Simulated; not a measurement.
# Ga2O3: band edges against volume, part 2 of 4

How do the gap and the masses of Ga2O3 follow its volume? The cell was relaxed beforehand at this level; its volume lies 0.6 % over that of the starting entry.

DFT r2SCAN, scalar-relativistic, plane waves, PAW; PAW set soft_1.

So far, gap (eV): step 4 (band edges, V/V0 = 1) 3.04; step 6 (cell volume -2.0 %) 3.20.

## Step 8: Band edges, V/V0 = 1.02

Input file input.yaml:

```yaml
crystal:
  lattice:
    - [6.1798575523, -1.5281396217, 0.0037517245]
    - [6.1798575523, 1.5281396217, 0.0037517245]
    - [-1.3990601158, 0.0, 5.6695945993]
  atoms:
    - { symbol: Ga, position: [0.0899485737, 0.0899485737, 0.7942754606] }
    - { symbol: Ga, position: [0.9100514263, 0.9100514263, 0.2057245394] }
    - { symbol: Ga, position: [0.6583610696, 0.6583610696, 0.314709885] }
    - { symbol: Ga, position: [0.3416389304, 0.3416389304, 0.685290115] }
    - { symbol: O, position: [0.162032308, 0.162032308, 0.1092759338] }
    - { symbol: O, position: [0.837967692, 0.837967692, 0.8907240662] }
    - { symbol: O, position: [0.1738994413, 0.1738994413, 0.5651559594] }
    - { symbol: O, position: [0.8261005587, 0.8261005587, 0.4348440406] }
    - { symbol: O, position: [0.496058793, 0.496058793, 0.2573570261] }
    - { symbol: O, position: [0.503941207, 0.503941207, 0.7426429739] }
kpoints:
  mp_grid: { grid: [6, 6, 4] }
hamiltonian:
  xc: r2scan
  pseudopotentials: { kind: paw, paw: { folder: soft_1 } }
scf:
  occupations: { method: gaussian, width: 0.01 }
  n_extra_bands: 16
output:
  eigenvalues: true
  eigenstates:
    kpoints:
      - [0.0, 0.0, 0.0]
      - [0.007868439, 0.007868439, -0.001781339]
      - [-0.001945688, 0.001945688, 0.0]
      - [4.777e-06, 4.777e-06, 0.007218752]
      - [0.004188018, 0.006939636, -0.001259597]
      - [0.006939636, 0.004188018, -0.001259597]
      - [0.005567204, 0.005567204, 0.003844832]
      - [0.005560449, 0.005560449, -0.006364025]
      [... 151 more points cut here ...]
basis:
  ecutwfc: 600.0
checkpoint:
  read: start.run
  write: ck
  compress: false
  write_wavefunctions: false
  write_every: 100000
```

Started as:

```
dft run input.yaml --threads 4 --pin off --max-ram 9216MiB --backend cpu --events-out ev --progress --plain --runs-dir out
```

Numbers of over 12 decimals in the logs are rounded to 6 here.

The log of the run:

```text
[...]
Crystal: 10 atoms, lattice volume = 107.100 Å³
Basis set: ecut = 600 eV, 3575 PW (Γ), FFT grids on a1−a2, a2, a3, exchange–correlation on 100×216×192 points (64 copies of the dense FFT grid, shifted against one another)
Bands: 60, of which v1, the nominal top of the filled ones, is band 44 counted from 1 (43 counted from 0)
Symmetry: 4 space group operations
[...]
k-points: 47 of 144
[...]
--- Band table (eV; the first three rows and the last of 47) ---
  k-point 0: bands = [... 40 lower, 6.7243, 6.9164, 7.1045, 7.3601, 10.2614, 13.6724, 14.7324, 14.7514, ... 12 higher]
  k-point 1: bands = [... 40 lower, 6.7437, 6.8224, 6.9430, 7.1204, 11.1717, 13.8318, 14.4567, 14.9474, ... 12 higher]
  k-point 2: bands = [... 40 lower, 6.7593, 6.7808, 6.8886, 7.0772, 12.6328, 12.7999, 14.6866, 15.2485, ... 12 higher]
  k-point 46: bands = [... 40 lower, 6.7673, 6.7701, 6.7860, 7.3752, 13.0828, 13.2411, 14.1502, 14.5265, ... 12 higher]
[key lines of the parts left out:]
SCF converged after 2 iterations
Free energy (F): -18577.869988 eV
Fermi energy:    8.818349 eV
```

Elapsed: 43 s, on 4 threads of Intel Xeon at 2.50GHz (Skylake/Cascade Lake), shared host; peak memory 1.3 GiB.

Principal masses from central differences at 0.008 and 0.03 1/Å; none where several bands meet, where no mass tensor could be fitted or where the gap at the point is too small for a parabola. Band extrema:

| band | point | k1 | k2 | k3 | valleys in the zone | degeneracy | E - E_VBM (eV) | direct gap there (eV) | m1 (m_e) | m2 (m_e) | m3 (m_e) | DOS mass of one valley (m_e) | conductivity mass (m_e) | non-parabolicity (1/eV) |
| --- | --- | --- | --- | --- | --- | --- | --- | --- | --- | --- | --- | --- | --- | --- |
| conduction | Γ | 0 | 0 | 0 | 1 | 1 | 2.875 | 2.901 | 0.245 | 0.255 | 0.258 | 0.253 | 0.253 | - |
| valence | (-0.45,-0.55,0.5) | -0.4541 | 0.4541 | -0.5 | 2 | 1 | 0 | 5.95 | 3.35 | 4.12 | 5.29 | 4.18 | 4.11 | - |
| valence | Γ | 0 | 0 | 0 | 1 | 1 | -0.0264 | 2.901 | - | - | - | - | - | - |

The gap is 2.875 eV, -161 meV against the first member of the series.

## Step 9: Cell, V/V0 = 0.96

The cell differs from the one that the last finished run ended in (a 6.366 → 6.227 Å, b 6.366 → 6.227 Å, c 5.840 → 5.729 Å).

Input file input.yaml:

```yaml
crystal:
  lattice:
    - [6.0438301996, -1.4988846079, 0.0023520269]
    - [6.0438301996, 1.4988846079, 0.0023520269]
    - [-1.3694842381, 0.0, 5.5629808559]
  atoms:
    - { symbol: Ga, position: [0.0905124847, 0.0905124847, 0.7947878088] }
    - { symbol: Ga, position: [0.9094875153, 0.9094875153, 0.2052121912] }
    - { symbol: Ga, position: [0.6587114341, 0.6587114341, 0.3144454624] }
    - { symbol: Ga, position: [0.3412885659, 0.3412885659, 0.6855545376] }
    - { symbol: O, position: [0.1641804307, 0.1641804307, 0.1091227909] }
    - { symbol: O, position: [0.8358195693, 0.8358195693, 0.8908772091] }
    - { symbol: O, position: [0.1733367906, 0.1733367906, 0.5635407156] }
    - { symbol: O, position: [0.8266632094, 0.8266632094, 0.4364592844] }
    - { symbol: O, position: [0.4962567764, 0.4962567764, 0.2562296839] }
    - { symbol: O, position: [0.5037432236, 0.5037432236, 0.7437703161] }
kpoints:
  mp_grid: { grid: [6, 6, 4] }
hamiltonian:
  xc: r2scan
  pseudopotentials: { kind: paw, paw: { folder: soft_1 } }
scf:
  occupations: { method: gaussian, width: 0.02 }
output:
  forces: true
  stress: true
  eigenvalues: true
basis:
  ecutwfc: 600.0
relax:
  adjacent_minimum: "off"
  f_tol: 0.001
  max_steps: 60
  cell: { stress_tol: 0.02, fix: [volume] }
```

The log of the run:

```text
[...]
Crystal: 10 atoms, lattice volume = 100.800 Å³
Basis set: ecut = 600 eV, 3323 PW (Γ), FFT grids on a1−a2, a2, a3, exchange–correlation on 96×200×192 points (64 copies of the dense FFT grid, shifted against one another)
Bands: 54, of which v1, the nominal top of the filled ones, is band 44 counted from 1 (43 counted from 0)
Symmetry: 4 space group operations
[...]
- { symbol: Ga, position: [0.659273, 0.659273, 0.314075] }
    - { symbol: Ga, position: [0.340727, 0.340727, 0.685925] }
    - { symbol: O, position: [0.169110, 0.169110, 0.109630] }
    - { symbol: O, position: [0.830890, 0.830890, 0.890370] }
    - { symbol: O, position: [0.171858, 0.171858, 0.559755] }
    - { symbol: O, position: [0.828142, 0.828142, 0.440245] }
    - { symbol: O, position: [0.496201, 0.496201, 0.252838] }
    - { symbol: O, position: [0.503799, 0.503799, 0.747162] }
[key lines of the parts left out:]
SCF converged after 4 iterations
Free energy (F): -18577.791786 eV
Fermi energy:    9.921207 eV
P = ⅓ Tr σ = 7.9612 GPa (79.612 kbar)
```

The job ended after 2.5 min (4 threads; peak memory 0.95 GiB; 9.4 min of CPU time).

The steps of the relaxation:

| step | energy less that of the first step (eV) | largest force component (eV/Å) | pressure (GPa) | volume (Å³) |
| --- | --- | --- | --- | --- |
| 1 | 0.0000 | 0.2426 | 9.45 | 100.80 |
| 2 | -0.0134 | 0.1178 | 8.68 | 100.80 |
| 3 | -0.0173 | 0.0447 | 8.05 | 100.80 |
| 4 | -0.0178 | 0.0298 | 7.99 | 100.80 |
| 5 | -0.0181 | 0.0164 | 7.97 | 100.80 |
| 6 | -0.0182 | 0.0038 | 7.96 | 100.80 |
| 7 | -0.0182 | 0.0004 | 7.96 | 100.80 |
| 8* | -0.0182 | 0.0003 | 7.96 | 100.80 |

Relaxation steps marked * repeat the geometry before them on a plane-wave basis chosen anew for their cell, so energy and pressure can jump there.

Forces are held to the 4 operations that the run works with; a distortion that breaks them can't arise in this run.

| cell as run | before | after | change |
| --- | --- | --- | --- |
| a (Å) | 6.227 | 6.197 | -0.5 % |
| b (Å) | 6.227 | 6.197 | -0.5 % |
| c (Å) | 5.729 | 5.748 | +0.3 % |
| γ (°) | 27.86 | 28.05 | +0.7 % |
| volume (Å³/atom) | 10.08 | 10.08 | +0.0 % |

The atoms that moved most (Å, as changes of fractional coordinates times the final cell):

| atom | dx | dy | dz | length |
| --- | --- | --- | --- | --- |
| O5 | 0.059 | 0.000 | 0.003 | 0.059 |
| O6 | -0.059 | 0.000 | -0.003 | 0.059 |
| O8 | 0.013 | 0.000 | 0.021 | 0.025 |
| O7 | -0.013 | 0.000 | -0.021 | 0.025 |
| Ga1 | 0.018 | 0.000 | 0.010 | 0.020 |
| Ga2 | -0.018 | 0.000 | -0.010 | 0.020 |
| O10 | -0.004 | 0.000 | 0.019 | 0.019 |
| O9 | 0.004 | 0.000 | -0.019 | 0.019 |

The pressure is 7.96 GPa.

## Step 10: Band edges, V/V0 = 0.96

Input file input.yaml:

```yaml
crystal:
  lattice:
    - [6.0119961559, -1.5018707008, -0.0049016242]
    - [6.0119961559, 1.5018707008, -0.0049016242]
    - [-1.3689552215, 0.0, 5.5829689933]
  atoms:
    - { symbol: Ga, position: [0.0921953267, 0.0921953267, 0.7966404532] }
    - { symbol: Ga, position: [0.9078046733, 0.9078046733, 0.2033595468] }
    - { symbol: Ga, position: [0.6592730389, 0.6592730389, 0.3140754379] }
    - { symbol: Ga, position: [0.3407269611, 0.3407269611, 0.6859245621] }
    - { symbol: O, position: [0.1691098201, 0.1691098201, 0.10962953] }
    - { symbol: O, position: [0.8308901799, 0.8308901799, 0.89037047] }
    - { symbol: O, position: [0.1718583002, 0.1718583002, 0.5597545296] }
    - { symbol: O, position: [0.8281416998, 0.8281416998, 0.4402454704] }
    - { symbol: O, position: [0.4962005864, 0.4962005864, 0.2528380531] }
    - { symbol: O, position: [0.5037994136, 0.5037994136, 0.7471619469] }
kpoints:
  mp_grid: { grid: [6, 6, 4] }
hamiltonian:
  xc: r2scan
  pseudopotentials: { kind: paw, paw: { folder: soft_1 } }
scf:
  occupations: { method: gaussian, width: 0.01 }
  n_extra_bands: 16
output:
  eigenvalues: true
  eigenstates:
    kpoints:
      - [0.0, 0.0, 0.0]
      - [0.007654711, 0.007654711, -0.001743008]
      - [-0.001912241, 0.001912241, 0.0]
      - [-6.241e-06, -6.241e-06, 0.007108457]
      - [0.00406054, 0.006764857, -0.001232493]
      - [0.006764857, 0.00406054, -0.001232493]
      - [0.005408285, 0.005408285, 0.003793945]
      - [0.005417111, 0.005417111, -0.006258931]
      [... 151 more points cut here ...]
basis:
  ecutwfc: 600.0
checkpoint:
  read: start.run
  write: ck
  compress: false
  write_wavefunctions: false
  write_every: 100000
```

The log of the run:

```text
[...]
Crystal: 10 atoms, lattice volume = 100.800 Å³
Basis set: ecut = 600 eV, 3327 PW (Γ), FFT grids on a1−a2, a2, a3, exchange–correlation on 96×200×192 points (64 copies of the dense FFT grid, shifted against one another)
Bands: 60, of which v1, the nominal top of the filled ones, is band 44 counted from 1 (43 counted from 0)
Symmetry: 4 space group operations
[...]
k-points: 47 of 144
[...]
--- Band table (eV; the first three rows and the last of 47) ---
  k-point 0: bands = [... 40 lower, 7.5836, 7.7408, 7.9657, 8.2165, 11.6215, 14.9292, 15.9391, 16.2006, ... 12 higher]
  k-point 1: bands = [... 40 lower, 7.5754, 7.7027, 7.7414, 7.9851, 12.5147, 15.1012, 15.9457, 16.1970, ... 12 higher]
  k-point 2: bands = [... 40 lower, 7.4697, 7.5938, 7.8191, 7.9346, 14.0497, 14.0679, 16.1683, 16.5486, ... 12 higher]
  k-point 46: bands = [... 40 lower, 7.5975, 7.6785, 7.7057, 8.2209, 14.4883, 14.5219, 15.6205, 15.9068, ... 12 higher]
[key lines of the parts left out:]
SCF converged after 2 iterations
Free energy (F): -18577.791786 eV
Fermi energy:    9.921208 eV
```

The job ended after 42 s (4 threads; peak memory 1.2 GiB; 2.7 min of CPU time).

Principal masses from central differences at 0.008 and 0.03 1/Å; none where several bands meet, where no mass tensor could be fitted or where the gap at the point is too small for a parabola. Band extrema:

| band | point | k1 | k2 | k3 | valleys in the zone | degeneracy | E - E_VBM (eV) | direct gap there (eV) | m1 (m_e) | m2 (m_e) | m3 (m_e) | DOS mass of one valley (m_e) | conductivity mass (m_e) | non-parabolicity (1/eV) |
| --- | --- | --- | --- | --- | --- | --- | --- | --- | --- | --- | --- | --- | --- | --- |
| conduction | Γ | 0 | 0 | 0 | 1 | 1 | 3.371 | 3.405 | 0.265 | 0.272 | 0.279 | 0.272 | 0.272 | - |
| valence | (-0.45,-0.55,0.5) | -0.4453 | 0.4453 | 0.5 | 2 | 1 | 0 | 6.571 | 2.47 | 2.6 | 4.27 | 3.02 | 2.93 | - |
| valence | Γ | 0 | 0 | 0 | 1 | 1 | -0.0337 | 3.405 | - | - | - | - | - | - |

The gap is 3.371 eV, +336 meV against the first member of the series.

## Step 11: Cell, V/V0 = 1.04

The cell differs from the one that the last finished run ended in (a 6.197 → 6.395 Å, b 6.197 → 6.395 Å, c 5.748 → 5.884 Å).

Input file input.yaml:

```yaml
crystal:
  lattice:
    - [6.207255517, -1.5394144846, 0.0024156258]
    - [6.207255517, 1.5394144846, 0.0024156258]
    - [-1.4065151256, 0.0, 5.7134039952]
  atoms:
    - { symbol: Ga, position: [0.0905124847, 0.0905124847, 0.7947878088] }
    - { symbol: Ga, position: [0.9094875153, 0.9094875153, 0.2052121912] }
    - { symbol: Ga, position: [0.6587114341, 0.6587114341, 0.3144454624] }
    - { symbol: Ga, position: [0.3412885659, 0.3412885659, 0.6855545376] }
    - { symbol: O, position: [0.1641804307, 0.1641804307, 0.1091227909] }
    - { symbol: O, position: [0.8358195693, 0.8358195693, 0.8908772091] }
    - { symbol: O, position: [0.1733367906, 0.1733367906, 0.5635407156] }
    - { symbol: O, position: [0.8266632094, 0.8266632094, 0.4364592844] }
    - { symbol: O, position: [0.4962567764, 0.4962567764, 0.2562296839] }
    - { symbol: O, position: [0.5037432236, 0.5037432236, 0.7437703161] }
kpoints:
  mp_grid: { grid: [6, 6, 4] }
hamiltonian:
  xc: r2scan
  pseudopotentials: { kind: paw, paw: { folder: soft_1 } }
scf:
  occupations: { method: gaussian, width: 0.02 }
output:
  forces: true
  stress: true
  eigenvalues: true
basis:
  ecutwfc: 600.0
relax:
  adjacent_minimum: "off"
  f_tol: 0.001
  max_steps: 60
  cell: { stress_tol: 0.02, fix: [volume] }
```

The log of the run:

```text
[...]
Crystal: 10 atoms, lattice volume = 109.200 Å³
Basis set: ecut = 600 eV, 3661 PW (Γ), FFT grids on a1−a2, a2, a3, exchange–correlation on 100×216×192 points (64 copies of the dense FFT grid, shifted against one another)
Bands: 54, of which v1, the nominal top of the filled ones, is band 44 counted from 1 (43 counted from 0)
Symmetry: 4 space group operations
[...]
- { symbol: Ga, position: [0.657982, 0.657982, 0.314987] }
    - { symbol: Ga, position: [0.342018, 0.342018, 0.685013] }
    - { symbol: O, position: [0.160042, 0.160042, 0.109587] }
    - { symbol: O, position: [0.839958, 0.839958, 0.890413] }
    - { symbol: O, position: [0.174373, 0.174373, 0.566616] }
    - { symbol: O, position: [0.825627, 0.825627, 0.433384] }
    - { symbol: O, position: [0.495765, 0.495765, 0.258227] }
    - { symbol: O, position: [0.504235, 0.504235, 0.741773] }
[key lines of the parts left out:]
SCF converged after 4 iterations
Free energy (F): -18577.803822 eV
Fermi energy:    8.474176 eV
P = ⅓ Tr σ = -6.5898 GPa (-65.898 kbar)
```

Elapsed: 2.8 min, on 4 threads; peak memory 1 GiB.

The pressure is -6.59 GPa.

## Step 12: Band edges, V/V0 = 1.04

Input file input.yaml:

```yaml
crystal:
  lattice:
    - [6.2320110904, -1.5366633255, 0.004579755]
    - [6.2320110904, 1.5366633255, 0.004579755]
    - [-1.4101275349, 0.0, 5.7004067298]
  atoms:
    - { symbol: Ga, position: [0.0894878838, 0.0894878838, 0.7939370782] }
    - { symbol: Ga, position: [0.9105121162, 0.9105121162, 0.2060629218] }
    - { symbol: Ga, position: [0.6579820942, 0.6579820942, 0.3149870988] }
    - { symbol: Ga, position: [0.3420179058, 0.3420179058, 0.6850129012] }
    - { symbol: O, position: [0.1600418197, 0.1600418197, 0.1095865087] }
    - { symbol: O, position: [0.8399581803, 0.8399581803, 0.8904134913] }
    - { symbol: O, position: [0.1743727652, 0.1743727652, 0.5666161383] }
    - { symbol: O, position: [0.8256272348, 0.8256272348, 0.4333838617] }
    - { symbol: O, position: [0.4957651077, 0.4957651077, 0.2582267436] }
    - { symbol: O, position: [0.5042348923, 0.5042348923, 0.7417732564] }
kpoints:
  mp_grid: { grid: [6, 6, 4] }
hamiltonian:
  xc: r2scan
  pseudopotentials: { kind: paw, paw: { folder: soft_1 } }
scf:
  occupations: { method: gaussian, width: 0.01 }
  n_extra_bands: 16
output:
  eigenvalues: true
  eigenstates:
    kpoints:
      - [0.0, 0.0, 0.0]
      - [0.007934843, 0.007934843, -0.00179543]
      - [-0.001956541, 0.001956541, 0.0]
      - [5.831e-06, 5.831e-06, 0.007257983]
      - [0.004227298, 0.006994264, -0.001269561]
      - [0.006994264, 0.004227298, -0.001269561]
      - [0.005614904, 0.005614904, 0.003862608]
      - [0.005606658, 0.005606658, -0.00640173]
      [... 151 more points cut here ...]
basis:
  ecutwfc: 600.0
checkpoint:
  read: start.run
  write: ck
  compress: false
  write_wavefunctions: false
  write_every: 100000
```

The log of the run:

```text
[...]
Crystal: 10 atoms, lattice volume = 109.200 Å³
Basis set: ecut = 600 eV, 3643 PW (Γ), FFT grids on a1−a2, a2, a3, exchange–correlation on 100×216×192 points (64 copies of the dense FFT grid, shifted against one another)
Bands: 60, of which v1, the nominal top of the filled ones, is band 44 counted from 1 (43 counted from 0)
Symmetry: 4 space group operations
[...]
k-points: 47 of 144
[...]
--- Band table (eV; the first three rows and the last of 47) ---
  k-point 0: bands = [... 40 lower, 6.4738, 6.6675, 6.8380, 7.0981, 9.8383, 13.2763, 14.3021, 14.3630, ... 12 higher]
  k-point 1: bands = [... 40 lower, 6.4921, 6.5434, 6.7079, 6.8534, 10.7540, 13.4359, 13.9891, 14.5631, ... 12 higher]
  k-point 2: bands = [... 40 lower, 6.5070, 6.5644, 6.6065, 6.8112, 12.1968, 12.3986, 14.2285, 14.8233, ... 12 higher]
  k-point 46: bands = [... 40 lower, 6.4856, 6.5078, 6.5334, 7.1101, 12.6418, 12.8461, 13.6982, 14.0841, ... 12 higher]
[key lines of the parts left out:]
SCF converged after 2 iterations
Free energy (F): -18577.803822 eV
Fermi energy:    8.474176 eV
```

Wall time 46 s (4 threads); peak memory 1.3 GiB.

Principal masses from central differences at 0.008 and 0.03 1/Å; none where several bands meet, where no mass tensor could be fitted or where the gap at the point is too small for a parabola. Band extrema:

| band | point | k1 | k2 | k3 | valleys in the zone | degeneracy | E - E_VBM (eV) | direct gap there (eV) | m1 (m_e) | m2 (m_e) | m3 (m_e) | DOS mass of one valley (m_e) | conductivity mass (m_e) | non-parabolicity (1/eV) |
| --- | --- | --- | --- | --- | --- | --- | --- | --- | --- | --- | --- | --- | --- | --- |
| conduction | Γ | 0 | 0 | 0 | 1 | 1 | 2.719 | 2.74 | 0.238 | 0.249 | 0.252 | 0.247 | 0.247 | - |
| valence | (-0.46,-0.54,0.5) | -0.4555 | 0.4555 | -0.5 | 2 | 1 | 0 | 5.762 | 3.66 | 4.67 | 6.11 | 4.71 | 4.61 | - |
| valence | Γ | 0 | 0 | 0 | 1 | 1 | -0.0209 | 2.74 | - | - | - | - | - | - |

The gap is 2.719 eV, -317 meV against the first member of the series.

## Step 13: Cell, V/V0 = 0.94

The cell differs from the one that the last finished run ended in (a 6.419 → 6.183 Å, b 6.419 → 6.183 Å, c 5.872 → 5.689 Å).

Input file input.yaml:

```yaml
crystal:
  lattice:
    - [6.00156427, -1.4884025544, 0.0023355787]
    - [6.00156427, 1.4884025544, 0.0023355787]
    - [-1.3599071119, 0.0, 5.524077619]
  atoms:
    - { symbol: Ga, position: [0.0905124847, 0.0905124847, 0.7947878088] }
    - { symbol: Ga, position: [0.9094875153, 0.9094875153, 0.2052121912] }
    - { symbol: Ga, position: [0.6587114341, 0.6587114341, 0.3144454624] }
    - { symbol: Ga, position: [0.3412885659, 0.3412885659, 0.6855545376] }
    - { symbol: O, position: [0.1641804307, 0.1641804307, 0.1091227909] }
    - { symbol: O, position: [0.8358195693, 0.8358195693, 0.8908772091] }
    - { symbol: O, position: [0.1733367906, 0.1733367906, 0.5635407156] }
    - { symbol: O, position: [0.8266632094, 0.8266632094, 0.4364592844] }
    - { symbol: O, position: [0.4962567764, 0.4962567764, 0.2562296839] }
    - { symbol: O, position: [0.5037432236, 0.5037432236, 0.7437703161] }
kpoints:
  mp_grid: { grid: [6, 6, 4] }
hamiltonian:
  xc: r2scan
  pseudopotentials: { kind: paw, paw: { folder: soft_1 } }
scf:
  occupations: { method: gaussian, width: 0.02 }
output:
  forces: true
  stress: true
  eigenvalues: true
basis:
  ecutwfc: 600.0
relax:
  adjacent_minimum: "off"
  f_tol: 0.001
  max_steps: 60
  cell: { stress_tol: 0.02, fix: [volume] }
```

The log of the run:

```text
[...]
Crystal: 10 atoms, lattice volume = 98.700 Å³
Basis set: ecut = 600 eV, 3275 PW (Γ), FFT grids on a1−a2, a2, a3, exchange–correlation on 96×200×192 points (64 copies of the dense FFT grid, shifted against one another)
Bands: 54, of which v1, the nominal top of the filled ones, is band 44 counted from 1 (43 counted from 0)
Symmetry: 4 space group operations
[...]
- { symbol: Ga, position: [0.659354, 0.659354, 0.314142] }
    - { symbol: Ga, position: [0.340646, 0.340646, 0.685858] }
    - { symbol: O, position: [0.172073, 0.172073, 0.110754] }
    - { symbol: O, position: [0.827927, 0.827927, 0.889246] }
    - { symbol: O, position: [0.170829, 0.170829, 0.557421] }
    - { symbol: O, position: [0.829171, 0.829171, 0.442579] }
    - { symbol: O, position: [0.495688, 0.495688, 0.250190] }
    - { symbol: O, position: [0.504312, 0.504312, 0.749810] }
[key lines of the parts left out:]
SCF converged after 5 iterations
Free energy (F): -18577.658245 eV
Fermi energy:    10.316518 eV
P = ⅓ Tr σ = 12.4753 GPa (124.753 kbar)
```

The job ended after 2.7 min (4 threads; peak memory 0.96 GiB).

The pressure is 12.48 GPa.

(Continued in part 3 of 4.)

[Launcher and loader lines and one remark on files are left out of these logs.]

[Logs are printed without paths, hosts, clocks, repeated set-up lines and the standing remarks that a program may print on its own settings, such as how far it seeks lower states.]

[Hosts, paths, dates, database ids (printed as entryN), source tags and the programs' standing remarks are cut or masked in the printed files.]
